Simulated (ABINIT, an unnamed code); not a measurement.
# Excitons of KZnF3 (Pm-3m): kernels and approximations, part 2 of 2

Aim: the absorption spectrum of KZnF3 (Pm-3m) with electron-hole interaction, and what each part of the kernel does.

ABINIT 10.8.3.22 (patched build) and the unnamed code; LDA and many-body steps on it, plane waves. Known limits of the many-body steps: not at the basis limit; d shell near the gap, gap tends to lie low; coarse k mesh; bindings not settled in the k mesh.

So far. Step 9 (Dielectric constant by perturbation theory): The field response gives a mean ε∞ of 2.45, which the model screening below takes as its input. Step 11 (Empty states on the mesh, 4×4×4 mesh, 42 bands): On this mesh the gap is 3.970 eV.

**13. Empty states on the mesh, 4×4×4 mesh, 42 bands**

This step: DFT, LDA, plane waves, norm-conserving pseudopotentials.

The input, run.abi:

```
acell 3*1.0 Angstrom
rprim 
  4.050000000000 0.000000000000 0.000000000000
  0.000000000000 4.050000000000 0.000000000000
  0.000000000000 0.000000000000 4.050000000000
ntypat 3
znucl 19 30 9
natom 5
typat 1 2 3 3 3
xred 
  0.000000000000 0.000000000000 0.000000000000
  0.500000000000 0.500000000000 0.500000000000
  0.500000000000 0.500000000000 0.000000000000
  0.000000000000 0.500000000000 0.500000000000
  0.500000000000 0.000000000000 0.500000000000
pp_dirpath "pseudos"
pseudos "K.upf, Zn.upf, F.upf"
ecut 36
ngkpt 4 4 4
nshiftk 1
shiftk 0.11 0.21 0.31
kptopt 3
chksymbreak 0
iscf -2
irdden 1
istwfk *1
nband 42
nbdbuf 4
tolwfr 1e-09
nstep 60
prtvol 0
indata_prefix "in"
outdata_prefix "out"
tmpdata_prefix "tmp"
```

Started as:

```sh
$ abinit run.abi > log
```

This step gave:

```yaml
gap: 3.970 eV
k_of_the_valence_top: -0.4725, -0.4475, 0.0775
k_of_the_conduction_bottom: 0.0275, 0.0525, 0.0775
least_direct_gap: 5.583 eV
k_points_computed: 64
lowest_point_of_the_top_converged_band_above_the_valence_top: 14.47 eV
```

On this mesh the gap is 3.970 eV.

**14. Denser, shifted k mesh (4×4×4)**

This step: Bethe-Salpeter equation on LDA with a scissors shift, plane waves, norm-conserving pseudopotentials.

run.abi, as its differences from that of step 13:

```diff
@@ -23,10 +23,23 @@
 chksymbreak 0
-iscf -2
+istwfk *1
+occopt 1
+irdwfk 1
+optdriver 99
+bs_calctype 1
+mbpt_sciss 4.378 eV
+bs_loband 12
+nband 28
+bs_exchange_term 1
+bs_coulomb_term 21
+bs_coupling 0
+bs_algorithm 2
+bs_freq_mesh 0 16 0.1 eV
+zcut 0.15 eV
+ecuteps 3
+ecutwfn 18
+inclvkb 2
+mdf_epsinf 2.45
 irdden 1
-istwfk *1
-nband 42
-nbdbuf 4
-tolwfr 1e-09
-nstep 60
-prtvol 0
+bs_haydock_niter 300
+bs_haydock_tol -0.02 0
 indata_prefix "in"
```

Started as:

```sh
$ abinit run.abi > log
```

Numbers from this step:

```yaml
direct_gap_of_the_transition_levels: 9.961 eV
transitions_in_the_window: 2688
coulomb_term_of_one_mesh_cell: 1.032 eV
```

**15. First band above the last**

run.abi, as its differences from that of step 14:

```diff
@@ -18,6 +18,6 @@
 ecut 36
-ngkpt 4 4 4
+ngkpt 2 2 2
 nshiftk 1
-shiftk 0.11 0.21 0.31
-kptopt 3
+shiftk 0 0 0
+kptopt 1
 chksymbreak 0
@@ -29,17 +29,14 @@
 mbpt_sciss 4.378 eV
-bs_loband 12
-nband 28
+bs_loband 28
+nband 27
 bs_exchange_term 1
-bs_coulomb_term 21
+bs_coulomb_term 11
 bs_coupling 0
-bs_algorithm 2
-bs_freq_mesh 0 16 0.1 eV
+bs_algorithm 1
+bs_freq_mesh 0 13 0.1 eV
 zcut 0.15 eV
-ecuteps 3
+ecuteps 3.6
 ecutwfn 18
 inclvkb 2
-mdf_epsinf 2.45
-irdden 1
-bs_haydock_niter 300
-bs_haydock_tol -0.02 0
+irdscr 1
 indata_prefix "in"
```

Started as:

```sh
$ abinit run.abi > log
```

The run stopped with an error.

The program's words: Wrong number of transitions: my_hsize= 0

The fault put into this input: a window without a filled band.

**16. The runs together**

| run | mesh | transitions | broadening (eV) | direct gap (eV) | lowest state (eV) | binding (eV) | mesh cell's term (eV) | tallest peak (eV) | height |
| --- | --- | --- | --- | --- | --- | --- | --- | --- | --- |
| excitons | 2×2×2 | 336 | 0.15 | 9.811 | 7.757 | 2.055 | 2.127 | 7.80 | 6.00 |
| triplet (no exchange term) | 2×2×2 | 128 | 0.15 | 9.811 | 7.750 | 2.061 | 2.127 | - | - |
| beyond Tamm-Dancoff | 2×2×2 | 128 | 0.15 | 9.811 | 7.790 | 2.021 | 2.127 | 7.80 | 5.49 |
| RPA with local fields (no direct term) | 2×2×2 | 336 | 0.15 | 9.811 | - | - | - | 9.80 | 3.89 |
| model screening | 2×2×2 | 336 | 0.15 | 9.811 | - | - | 2.065 | 7.80 | 6.26 |
| denser, shifted k mesh (4×4×4) | 4×4×4 | 2688 | 0.15 | 9.961 | - | - | 1.032 | 8.70 | 5.56 |
| denser, shifted k mesh (4×4×4) | 4×4×4 | 2688 | 0.15 | 9.961 | - | - | 1.032 | 8.70 | 5.56 |

**17. Results**

```yaml
excitons: lowest state 7.757 eV (not settled in the k mesh)
triplet_no_exchange_term: lowest state 7.750 eV (not settled in the k mesh)
beyond_tamm_dancoff: lowest state 7.790 eV (not settled in the k mesh)
rpa_with_local_fields_no_direct_term: tallest peak 9.8 eV
model_screening: tallest peak 7.8 eV
denser_shifted_k_mesh_4x4x4: tallest peak 8.7 eV
denser_shifted_k_mesh_4x4x4: tallest peak 8.7 eV
```

On the 2×2×2 mesh the lowest exciton lies at 7.757 eV, 2.055 eV below the direct gap; one cell of the mesh carries a screened Coulomb term of 2.13 eV, so this binding is not shown settled. The rigid shift leaves the direct gap +0.23 eV from the G0W0 value, so all exciton energies with it are off by about as much; bindings are little touched. Triplet (no exchange term), against «excitons (2×2×2)»: the lowest state moves by −0.006 eV (keys changed: bs_loband, nband, bs_exchange_term and bs_freq_mesh). Triplets are dark. Beyond Tamm-Dancoff, against «excitons (2×2×2)»: the lowest state moves by +0.033 eV (keys changed: bs_loband, nband, bs_coupling and bs_freq_mesh). RPA with local fields (no direct term), against «excitons (2×2×2)»: the tallest peak goes from 7.80 eV to 9.80 eV (keys changed: bs_coulomb_term, bs_algorithm, bs_haydock_niter and bs_haydock_tol). Model screening, against «excitons (2×2×2)»: the tallest peak stays (keys changed: bs_coulomb_term, bs_algorithm, irdscr, mdf_epsinf, irdden, bs_haydock_niter and bs_haydock_tol). Denser, shifted k mesh (4×4×4), against «model screening (2×2×2)»: the tallest peak goes from 7.80 eV to 8.70 eV (keys changed: ngkpt, shiftk, kptopt and ecuteps). Denser, shifted k mesh (4×4×4), against «denser, shifted k mesh (4×4×4)»: the tallest peak stays. For «beyond Tamm-Dancoff» the program prints the energy to 0.01 eV alone, so further digits and smaller shifts mean nothing. A rigid shift treats all transitions alike. In the G0W0 table the openings from the upper filled bands to the empty bands at the same k run from +4.15 to +4.75 eV (median +4.48), where the shift is +4.38 eV, so peaks stand off by such differences. Lines within a few meV of each other can be one level split by numerical noise, or distinct levels. Screening is static and electronic alone, and only transitions inside the band window count. The 2×2×2 mesh is coarse for this cell, which bears on the long-range parts of exchange and screening. A d shell, filled or nearly so, lies near the gap. One-shot GW converges very slowly in bands there, not always from below, and on a semilocal start the gap tends to come out low; starts rich in exact exchange can overshoot instead.

[Paths, hosts, dates, memory and timing lines, banners, echoed tables and standing remarks are left out of the program output.]

[Logs are printed without paths, hosts, clocks, repeated set-up lines and the standing remarks that a program may print on its own settings, such as how far it seeks lower states.]

[Runs of the session that timed out or met a known fault of the program may be left out.]

[Hosts, paths, dates, database ids (printed as entryN), source tags and the programs' standing remarks are cut or masked in the printed files.]

[G0W0 gaps are taken among the corrected bands and points alone; a level outside them can change the order at an edge.]

[Where the unnamed code stands beside ABINIT at settings called matched, ABINIT's density can come from a denser mesh and the files from another edition; pairs whose starting gaps differed by over 0.03 eV were left out, so agreement reads better than it is.]
